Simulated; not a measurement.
**Do the potentials matter for GW? Cs2AgBiBr6 (Fm-3m) at Γ**

How far do the atomic datasets move the G0W0 levels of Cs2AgBiBr6 (Fm-3m)?

Main program and level: unnamed code; G0W0 on PBE, plane waves, several kinds of atomic data.

In doubt: one-shot GW on d or f shells is unsure, so the values of those runs are not to be relied on.

### 1. The starting structure

The structure is cubic, space group Fm-3m (No. 225). The conventional cell has a = 11.488 Å, b = 11.488 Å, c = 11.488 Å, α = 90.00°, β = 90.00°, γ = 90.00°. Nearest to Cs lie 12 Br at 4.06 Å. Nearest to Ag lie 6 Br at 2.86 Å. Bi has 6 Br at 2.88 Å nearest. Nearest to Br lie 1 Ag at 2.86 Å and 1 Bi at 2.88 Å and 4 Cs at 4.06 Å. Farther neighbours and most contacts between anions are not listed.

The cell and positions are those that the Materials Project relaxed with its own functionals (PBE, PBE+U or r2SCAN), kept fixed. Spin-orbit coupling is left out unless a step names it.

### 2. PAW set soft_1 data

G0W0 replaces the xc potential by the self-energy, built once from these orbitals. Only a window of levels is corrected, while the sums run over the empty bands that the input names. This step takes PAW set soft_1 files.

This step: G0W0 on PBE, plane waves, PAW; PAW set soft_1.

File input.yaml:

```yaml
crystal:
  lattice:
    - [0.0, 5.744148, 5.744148]
    - [5.744148, 0.0, 5.744148]
    - [5.744148, 5.744148, 0.0]
  atoms:
    - { symbol: Cs, position: [0.75, 0.75, 0.75] }
    - { symbol: Cs, position: [0.25, 0.25, 0.25] }
    - { symbol: Ag, position: [0.5, 0.5, 0.5] }
    - { symbol: Bi, position: [0.0, 0.0, 0.0] }
    - { symbol: Br, position: [0.749194, 0.250806, 0.250806] }
    - { symbol: Br, position: [0.250806, 0.250806, 0.749194] }
    - { symbol: Br, position: [0.250806, 0.749194, 0.749194] }
    - { symbol: Br, position: [0.250806, 0.749194, 0.250806] }
    - { symbol: Br, position: [0.749194, 0.250806, 0.749194] }
    - { symbol: Br, position: [0.749194, 0.749194, 0.250806] }
kpoints:
  mp_grid: { grid: [2, 2, 2] }
hamiltonian:
  xc: pbe
  pseudopotentials: { kind: paw, paw: { folder: soft_1 } }
scf:
  occupations: { method: fixed }
gw:
  n_empty_bands: 993
  ecut_chi: 110.0
  qp_bands: [v6, c3]
  qp_kpoints: [[0, 0, 0]]
  screening: { model: contour_deformation }
```

Started as:

```sh
$ dft run input.yaml --threads 2 --pin off --max-ram 92160MiB --backend cuda --events-out ev --progress --plain --runs-dir out --devices 1 --max-vram 13GiB
```

Numbers of over 12 decimals in the logs are rounded to 6 here.

The log of the run:

```text
GPUs: using 1 of 1 available (devices: 1).
Engine: dft, x86_64-unknown-linux-gnu
Pseudopotentials: kind: paw
Pseudopotential: Cs, paw, valence charge 9, recommended cutoff 420 eV (normal), soft_1/Cs.paw
Pseudopotential: Ag, paw, valence charge 19, recommended cutoff 420 eV (normal), soft_1/Ag.paw
Pseudopotential: Bi, paw, valence charge 15, recommended cutoff 420 eV (normal), soft_1/Bi.paw
Pseudopotential: Br, paw, valence charge 7, recommended cutoff 420 eV (normal), soft_1/Br.paw
Functional definition: PBE
  parameter kappa = 0.804
  parameter beta = 0.066725
  exchange = pbe_x(kappa = kappa, mu = beta*pi^2/3)
  correlation = pbe_c(beta = beta)
device memory: the entry about to start is reckoned to put 3.3 GiB on a device that reports 54.1 GiB free (of which the cap on the GPU budget leaves the run 13.0 GiB)
GPU FFT provider: cuFFT
GPU libraries: cuBLAS 13.8.2, cuFFT 12.4.0, cuSOLVER 12.3.4
Crystal: 10 atoms, lattice volume = 379.059 Å³
Basis set: ecut = 420 eV, 7391 PW (Γ)
Bands: 57, of which v1, the nominal top of the filled ones, is band 47 counted from 1 (46 counted from 0)
Symmetry: 48 space group operations
Space group: Fm-3m (ITA 225), of the structure as read, at distance tolerance 7.2e-5 Å
k-points: 3 of 8
Non-local potential: Cs, projectors of the file, l = 0: 3, l = 1: 2, l = 2: 2, l = 3: 2
Non-local potential: Ag, projectors of the file, l = 0: 3, l = 1: 2, l = 2: 2, l = 3: 1
Non-local potential: Bi, projectors of the file, l = 0: 2, l = 1: 2, l = 2: 2, l = 3: 1
Non-local potential: Br, projectors of the file, l = 0: 2, l = 1: 2, l = 2: 2
PAW form: soft (Blöchl's): semilocal exchange-correlation on the pseudo side does not see the compensation charge
PAW one-centre angular grid: Cs, 194 points (default); XC on 64 Gauss nodes
PAW one-centre angular grid: Ag, 590 points (default); XC on 64 Gauss nodes
PAW one-centre angular grid: Bi, 590 points (default); XC on 64 Gauss nodes
PAW one-centre angular grid: Br, 110 points (default); XC on 64 Gauss nodes
Initial density: superposition of atomic densities (chi_scale 0.1, normalization cell, long waves kept (reshape's long-wave potential 0.00 eV rms))
Initial wavefunctions: pseudopotential atomic-orbital guess
GPU buffer pool allocated for 216000 grid points (all kernels)
GPU transforms: local potential and band sums: pruned to the plane-wave sphere, on 54×60×60
Functional: x = pbe(κ = 0.804, μ = 0.219515), c = pbe(β = 0.066725)
SCF iter   1: F=—  HF=-48044.532297 eV  |F-HF|=—  |Δ(HF+E_count)|=         —  Δρ=2.81e-2  dr2=6.00e0  ethr=3.10e-3  ⟨swp⟩=5.0  Hψ=571  notcnv=0  defer=17
preconditioner: auto → Resta (q_TF=auto, 2.163 Å⁻¹)  ε∞=3.7  [insulator: Δε(μ)=1.520 eV  Ē_g=9.863 eV  n_scr=58 (ndim 8)  ℏωp=16.2 eV  f_vac=0.014  ε∞_Penn≈3.7]
SCF iter   2: F=—  HF=-48042.747902 eV  |F-HF|=—  |Δ(HF+E_count)|=    1.78e0  Δρ=1.16e-2  dr2=1.34e0  ethr=3.10e-3  ⟨swp⟩=3.0  Hψ=354  notcnv=0  defer=22
SCF iter   3: F=—  HF=-48042.238423 eV  |F-HF|=—  |Δ(HF+E_count)|=   5.09e-1  Δρ=5.17e-3  dr2=2.81e-1  ethr=1.42e-3  ⟨swp⟩=2.0  Hψ=285  notcnv=0  defer=23
SCF iter   4: F=—  HF=-48042.119058 eV  |F-HF|=—  |Δ(HF+E_count)|=   1.19e-1  Δρ=2.01e-3  dr2=3.12e-2  ethr=2.99e-4  ⟨swp⟩=3.0  Hψ=302  notcnv=0  defer=22
SCF iter   5: F=—  HF=-48042.114168 eV  |F-HF|=—  |Δ(HF+E_count)|=   4.89e-3  Δρ=7.24e-4  dr2=2.22e-3  ethr=3.32e-5  ⟨swp⟩=2.7  Hψ=306  notcnv=0  defer=22
SCF iter   6: F=—  HF=-48042.114570 eV  |F-HF|=—  |Δ(HF+E_count)|=   4.02e-4  Δρ=1.14e-4  dr2=6.96e-5  ethr=2.36e-6  ⟨swp⟩=2.0  Hψ=315  notcnv=0  defer=22
SCF iter   7: F=—  HF=-48042.114644 eV  |F-HF|=—  |Δ(HF+E_count)|=   7.46e-5  Δρ=5.09e-5  dr2=1.04e-5  ethr=7.41e-8  ⟨swp⟩=2.0  Hψ=287  notcnv=0  defer=22
SCF iter   8: F=—  HF=-48042.114647 eV  |F-HF|=—  |Δ(HF+E_count)|=   2.99e-6  Δρ=9.52e-6  dr2=4.82e-7  ethr=1.11e-8  ⟨swp⟩=2.0  Hψ=292  notcnv=0  defer=22
SCF iter   9: F=-48042.114648 eV  HF=-48042.114648 eV  |F-HF|=5.94e-9  |Δ(HF+E_count)|=   5.80e-7  Δρ=2.13e-6  dr2=2.33e-8  ethr=1.06e-10  ⟨swp⟩=17.3  Hψ=892  notcnv=0
SCF 1 converged in 9 iterations: F = -48042.114648 eV  dr2 = 2.33e-8
[...]
device memory: the entry about to start is reckoned to put 4.0 GiB (of the 4.0 GiB reckoned in all, the device holds 0.1 GiB already) on a device that reports 51.4 GiB free (of which the cap on the GPU budget leaves the run 13.0 GiB)
NSCF: frozen V_eff on 3 k-points
[...]
device memory: the entry about to start is reckoned to put 6.4 GiB on a device that reports 51.2 GiB free (of which the cap on the GPU budget leaves the run 13.0 GiB)
NSCF: frozen V_eff on 3 k-points
G₀W₀ screening: q 1/3
[... further progress lines ...]
device memory: the entry about to start is reckoned to put 1.4 GiB on a device that reports 39.3 GiB free (of which the cap on the GPU budget leaves the run 13.0 GiB)
NSCF: frozen V_eff on 1 k-points
device memory: the entry about to start is reckoned to put 1.4 GiB on a device that reports 39.5 GiB free (of which the cap on the GPU budget leaves the run 13.0 GiB)
NSCF: frozen V_eff on 1 k-points
SCF converged after 9 iterations
Free energy (F): -48042.114648 eV
Harris-Foulkes:  -48042.114648 eV  (|F-HF|=5.94e-9)
Internal energy: -48042.114648 eV  (E = F + TS)
E sigma→0 (E₀):  -48042.114648 eV
Fermi energy:    3.590328 eV
--- Per-component energies (eV) ---
  E_band       = -852.361267
  E_kinetic    = 1795.321902
  E_local      = -8058.077911  (includes V_loc(G=0)·N_el)
  E_nonlocal   = 797.273124
  E_hartree    = 3355.691507
  E_xc         = -1850.907399
  E_vxc        = -1259.749714  (∫ρ·V_xc dr)
  E_paw        = -38620.703669  (= ΣΔE_a)
  E_vpaw       = -838.499854  (= ΣTr[D̂ρ^β])
  E_aug_tail   = 0.000597  (compensation charges beyond the density's cutoff)
  E_ewald      = -5460.712800
  E_smearing   = -0.000000  (= −TS)
  E_closure    = 0.000000  (closes the sum)
  Σ components = -48042.114648   (vs F -48042.114648, Δ=0.00e0)
--- Band table (eV) ---
  k-point 0: bands = [... 43 lower, 2.6154, 2.6154, 3.0315, 3.0315, 5.9258, 5.9258, 5.9258, 7.2895, ... 6 higher]
  k-point 1: bands = [... 43 lower, 2.3447, 2.3487, 2.5426, 2.5426, 4.9033, 7.1273, 7.1273, 8.6309, ... 6 higher]
  k-point 2: bands = [... 43 lower, 2.2819, 2.6014, 3.0268, 3.5903, 6.3527, 6.3527, 6.6682, 7.8291, ... 6 higher]
--- G₀W₀: contour deformation, 7 samples at zero and on the imaginary axis and 1 off it, 8 q-points, 993 empty bands' worth ---
  eigenvalues of the whole cell's RPA ε∞ on this k-mesh (on a slab, of 1 + 4πα/V) = 5.5200, 5.5200, 5.5200; static W/v taken at q = 0 is 0.181160
  bands read: the sum over 1040 bands ends inside a degenerate multiplet in 1 slot, whose members it reads at an even weight; the widest, k=0: bands 1039 to 1041 (counted from 1) at 2/3 each
    ik  band        ε_KS         Σx   Σc(E_QP)       V_xc       Z   E_QP_lin       E_QP  E_QP is
     0    42      2.2289   -19.3964     2.7925   -15.5764  0.7302     1.1639     1.2013  root
     0    43      2.6154   -19.7616     2.7975   -15.9032  0.7351     1.5180     1.5544  root
     0    44      2.6154   -19.7616     2.7975   -15.9032  0.7351     1.5180     1.5544  root
     0    45      2.6154   -19.7616     2.7975   -15.9032  0.7351     1.5180     1.5544  root
     0    46      3.0315   -26.1968     3.2320   -22.2084  0.7327     2.2591     2.2752  root
     0    47      3.0315   -26.1968     3.2320   -22.2084  0.7327     2.2591     2.2752  root
     0    48      5.9258    -9.4843    -3.4228   -13.2598  0.7697     6.2811     6.2785  root
     0    49      5.9258    -9.4843    -3.4228   -13.2598  0.7697     6.2811     6.2785  root
     0    50      5.9258    -9.4843    -3.4228   -13.2598  0.7697     6.2811     6.2785  root
```

Wall time 14 s (1 × NVIDIA H100 80GB HBM3 (shared by 6 runs) with 2 threads of AMD EPYC 7R13 (Zen 3), shared host); peak memory 2.2 GiB; 13 s of CPU time.

Numbers from this step:

| Property | Result |
| --- | --- |
| bands summed | 1040 |
| RPA ε∞ on this mesh (eigenvalues) | 5.520, 5.520, 5.520 |
| plane waves in the screening matrix | 965 |
| q-points in the mesh | 8 |
| least direct G0W0 gap on the computed points | 4.003 eV |

### 3. Hard PAW data

This step: G0W0 on PBE, plane waves, PAW.

Changes to input.yaml since step 2:

```diff
@@ -20,3 +20,3 @@
   xc: pbe
-  pseudopotentials: { kind: paw, paw: { folder: soft_1 } }
+  pseudopotentials: { kind: paw, source: dft }
 scf:
```

The log of the run:

```text
GPUs: using 1 of 1 available (devices: 1).
[...]
GPU FFT provider: cuFFT
GPU libraries: cuBLAS 13.8.2, cuFFT 12.4.0, cuSOLVER 12.3.4
Crystal: 10 atoms, lattice volume = 379.059 Å³
Basis set: ecut = 680 eV, 15353 PW (Γ)
Bands: 98, of which v1, the nominal top of the filled ones, is band 81 counted from 1 (80 counted from 0)
[... 1 set-up line left out ...]
[...]
k-points: 3 of 8
[...]
GPU buffer pool allocated for 373248 grid points (all kernels)
[...]
SCF iter   1: F=—  HF=-71911.276737 eV  |F-HF|=—  |Δ(HF+E_count)|=         —  Δρ=5.30e-2  dr2=1.70e1  ethr=3.10e-3  ⟨swp⟩=9.0  Hψ=1159  notcnv=0  defer=43
[...]
SCF iter  10: F=-71904.156503 eV  HF=-71904.156503 eV  |F-HF|=1.32e-9  |Δ(HF+E_count)|=   5.32e-7  Δρ=3.56e-6  dr2=5.59e-8  ethr=6.17e-11  ⟨swp⟩=33.0  Hψ=3125  notcnv=0
SCF 1 converged in 10 iterations: F = -71904.156503 eV  dr2 = 5.59e-8
[...]
NSCF: frozen V_eff on 3 k-points
[...]
WARN: eigensolver did not converge (k=0): 2 band(s) unlocked after 6 eigensolves, warm-restarted (20 sweeps on the last) at ethr=3.68e-11 eV (storage-precision floor; scheduled 1.00e-12 eV) (lowest unlocked band 1077, counted from 0; max residual 3.50e-3 eV among the unlocked bands, 3.50e-3 eV over every band; other slots of this pass that fall short are told together in one closing line; warning suppressed until the next SCF loop or pass starts)
G₀W₀ screening: q 1/3
[... further progress lines ...]
[...]
SCF converged after 10 iterations
Free energy (F): -71904.156503 eV
[...]
Internal energy: -71904.156503 eV  (E = F + TS)
E sigma→0 (E₀):  -71904.156503 eV
Fermi energy:    4.899054 eV
[...]
--- Band table (eV) ---
  k-point 0: bands = [... 77 lower, 3.9259, 3.9259, 4.3389, 4.3389, 7.2381, 7.2381, 7.2381, 8.6004, ... 13 higher]
  k-point 1: bands = [... 77 lower, 3.6551, 3.6589, 3.8521, 3.8521, 6.2165, 8.4390, 8.4390, 9.9420, ... 13 higher]
  k-point 2: bands = [... 77 lower, 3.5913, 3.9120, 4.3341, 4.8991, 7.6650, 7.6650, 7.9805, 9.1414, ... 13 higher]
[...]
band pass: the eigensolver left bands unlocked in 1 slot; of largest residual, k=0: 1 band unlocked, the lowest band 1078 (counted from 1), max residual 1.61e-3 eV over all its bands; `*` marks the rows of those k-points, and any row can be off: every row's sums read bands of every k-point
[...]
0    76      3.5389   -19.3987     2.7811   -15.5767  0.7310     2.4593     2.4979  root *
     0    77      3.9259   -19.7640     2.7851   -15.9045  0.7359     2.8140     2.8516  root *
     0    78      3.9259   -19.7640     2.7851   -15.9045  0.7359     2.8140     2.8516  root *
     0    79      3.9259   -19.7640     2.7851   -15.9045  0.7359     2.8140     2.8516  root *
     0    80      4.3389   -26.1773     3.2085   -22.1896  0.7333     3.5426     3.5597  root *
     0    81      4.3389   -26.1773     3.2085   -22.1896  0.7333     3.5426     3.5597  root *
     0    82      7.2381    -9.4718    -3.4419   -13.2522  0.7703     7.5791     7.5766  root *
     0    83      7.2381    -9.4718    -3.4419   -13.2522  0.7703     7.5791     7.5766  root *
     0    84      7.2381    -9.4718    -3.4419   -13.2522  0.7703     7.5791     7.5766  root *
```

It took 19 s on 1 × NVIDIA H100 80GB HBM3 (shared by 6 runs) with 2 threads; peak memory 2.9 GiB; 21 s of CPU time.

Numbers from this step:

```
bands summed                                 : 1074
RPA ε∞ on this mesh (eigenvalues)            : 5.510, 5.510, 5.510
plane waves in the screening matrix          : 965
q-points in the mesh                         : 8
least direct G0W0 gap on the computed points : 4.017 eV
```

### 4. Norm-conserving data

This step: G0W0 on PBE, plane waves, norm-conserving pseudopotentials.

Changes to input.yaml since step 3:

```diff
@@ -20,3 +20,3 @@
   xc: pbe
-  pseudopotentials: { kind: paw, source: dft }
+  pseudopotentials: { kind: nc }
 scf:
```

The log of the run:

```text
GPUs: using 1 of 1 available (devices: 1).
[...]
GPU FFT provider: cuFFT
GPU libraries: cuBLAS 13.8.2, cuFFT 12.4.0, cuSOLVER 12.3.4
Crystal: 10 atoms, lattice volume = 379.059 Å³
Basis set: ecut = 960 eV, 25605 PW (Γ)
Bands: 57, of which v1, the nominal top of the filled ones, is band 47 counted from 1 (46 counted from 0)
[... 1 set-up line left out ...]
[...]
k-points: 3 of 8
[...]
0    45      2.6378   -19.7080     2.7846   -15.9003  0.7347     1.5811     1.6147  root
     0    46      3.0476   -26.1574     3.2140   -22.2007  0.7325     2.2894     2.3049  root
     0    47      3.0476   -26.1574     3.2140   -22.2007  0.7325     2.2894     2.3049  root
     0    48      5.9369    -9.4585    -3.4161   -13.2524  0.7696     6.3178     6.3147  root
     0    49      5.9369    -9.4585    -3.4161   -13.2524  0.7696     6.3178     6.3147  root
     0    50      5.9369    -9.4585    -3.4161   -13.2524  0.7696     6.3178     6.3147  root
[key lines of the parts left out:]
SCF converged after 9 iterations
Free energy (F): -10921.153948 eV
Fermi energy:    3.604778 eV
```

Elapsed: 21 s, on 1 × NVIDIA H100 80GB HBM3 (shared by 6 runs) with 2 threads; peak memory 3.6 GiB.

Numbers from this step:

| Quantity | Value |
| --- | --- |
| bands summed | 1040 |
| RPA ε∞ on this mesh (eigenvalues) | 5.528, 5.528, 5.528 |
| plane waves in the screening matrix | 965 |
| least direct G0W0 gap on the computed points | 4.010 eV |

### 5. The levels at Γ

PBE levels at Γ, in eV from the top filled level at Γ, which need not be the valence top:

| band | PAW set soft_1 | hard PAW | norm-conserving |
| --- | --- | --- | --- |
| v6 | -0.803 | -0.800 | -0.798 |
| v5 | -0.416 | -0.413 | -0.410 |
| v4 | -0.416 | -0.413 | -0.410 |
| v3 | -0.416 | -0.413 | -0.410 |
| v2 | 0.000 | 0.000 | 0.000 |
| v1 | 0.000 | 0.000 | 0.000 |
| c1 | 2.894 | 2.899 | 2.889 |
| c2 | 2.894 | 2.899 | 2.889 |
| c3 | 2.894 | 2.899 | 2.889 |

G0W0 levels at Γ, in eV from the top filled level at Γ, which need not be the valence top:

| band | PAW set soft_1 | hard PAW | norm-conserving |
| --- | --- | --- | --- |
| v6 | -1.074 | -1.062 | -1.047 |
| v5 | -0.721 | -0.708 | -0.690 |
| v4 | -0.721 | -0.708 | -0.690 |
| v3 | -0.721 | -0.708 | -0.690 |
| v2 | 0.000 | 0.000 | 0.000 |
| v1 | 0.000 | 0.000 | 0.000 |
| c1 | 4.003 | 4.017 | 4.010 |
| c2 | 4.003 | 4.017 | 4.010 |
| c3 | 4.003 | 4.017 | 4.010 |

Times are wall times on 1 × NVIDIA H100 80GB HBM3 (shared by 6 runs) with 2 threads of AMD EPYC 7R13 (Zen 3), shared host, good to a factor of about two.

| data | cutoff (eV) | plane waves | electrons | time | host memory (GiB) |
| --- | --- | --- | --- | --- | --- |
| PAW set soft_1 | 420 | 7391 | 94.0 | 14 s | 2.2 |
| hard PAW | 680 | 15353 | 162.0 | 19 s | 2.9 |
| norm-conserving | 960 | 25605 | 94.0 | 21 s | 3.6 |

### 6. Results

| Property | Result |
| --- | --- |
| PAW set soft_1 | direct gap at Γ 4.00 eV (start 2.89 eV) |
| hard PAW | direct gap at Γ 4.02 eV (start 2.90 eV) |
| norm-conserving | direct gap at Γ 4.01 eV (start 2.89 eV) |
| settings | 2×2×2 mesh, 993 empty bands, screening to 110 eV |

In words: Against the hard PAW run, the direct G0W0 gap at Γ differs by −0.01 eV (PAW set soft_1) and −0.01 eV (norm-conserving), and the starting gap by −0.005 and −0.01 eV. The largest difference in any level is +0.02 eV, for v5 on norm-conserving data. All runs share mesh, empty bands and screening cutoff, which are modest; harder data converge more slowly in bands, so part of the differences is basis error. Where an edge is built on 6p states of lead, bismuth or thallium, scalar-relativistic gaps usually stand too wide, by a few tenths to over one eV. A d shell, filled or nearly so, lies near the gap. One-shot GW converges very slowly in bands there, not always from below, and on a semilocal start the gap tends to come out low; starts rich in exact exchange can overshoot instead. The many-body steps are scalar-relativistic: spin-orbit coupling is not in them.

[Paths, hosts, dates, memory and timing lines, banners, echoed tables and standing remarks are left out of the program output.]

[Logs are printed without paths, hosts, clocks, repeated set-up lines and the standing remarks that a program may print on its own settings, such as how far it seeks lower states.]

[Runs of the session that timed out or met a known fault of the program may be left out.]

[Cells called generated may have been cut or substituted from an entry of the Crystallography Open Database or the Materials Project.]

[Hosts, paths, dates, database ids (printed as entryN), source tags and the programs' standing remarks are cut or masked in the printed files.]
